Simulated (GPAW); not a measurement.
# Calculated records

```
! title: Optical response of Be2C
! method: DFT, PBE, plane-wave PAW (GPAW data sets), scalar-relativistic, RPA, optical limit (and 2 further levels or steps)
! program: GPAW 26.7.0
! settings of one run: response mesh 16×16×16, line width 0.15 eV, local field cutoff 50 eV, cutoff 400 eV, RPA kernel
! cost: 3 runs, 28 s in all on 1 thread of Intel Xeon Platinum 8375C at 2.90GHz (Ice Lake), shared host (the runs of this entry)
! notes: The database entry behind the starting cell differs from later determinations by our own check (0.1 to 0.3 % short, probably kX units). Excitons and phonon-assisted transitions are missing; PBE gaps are as a rule too small, which pulls the onset down and ε∞ up. Distinct maxima of Im ε, read by a parabola through the highest points, lie at 7.37 eV (21), 7.83 eV (20) and 9.16 eV (9.8).
! electronic dielectric constant ε∞, mean over x, y and z (by symmetry where fewer were run) (RPA): 6.66
! main peak of Im epsilon, first axis: 7.37 eV
CELL_PARAMETERS angstrom
0.00000 2.16500 2.16500
2.16500 0.00000 2.16500
2.16500 2.16500 0.00000
ATOMIC_POSITIONS crystal
C 0.00000 0.00000 0.00000
Be 0.75000 0.75000 0.75000
Be 0.25000 0.25000 0.25000
```

[Machine, clock and banner lines and Python warnings are left out of the logs.]

[Logs are printed without paths, hosts, clocks, repeated set-up lines and the standing remarks that a program may print on its own settings, such as how far it seeks lower states.]

[Hosts, paths, dates, database ids (printed as entryN), source tags and the programs' standing remarks are cut or masked in the printed files.]
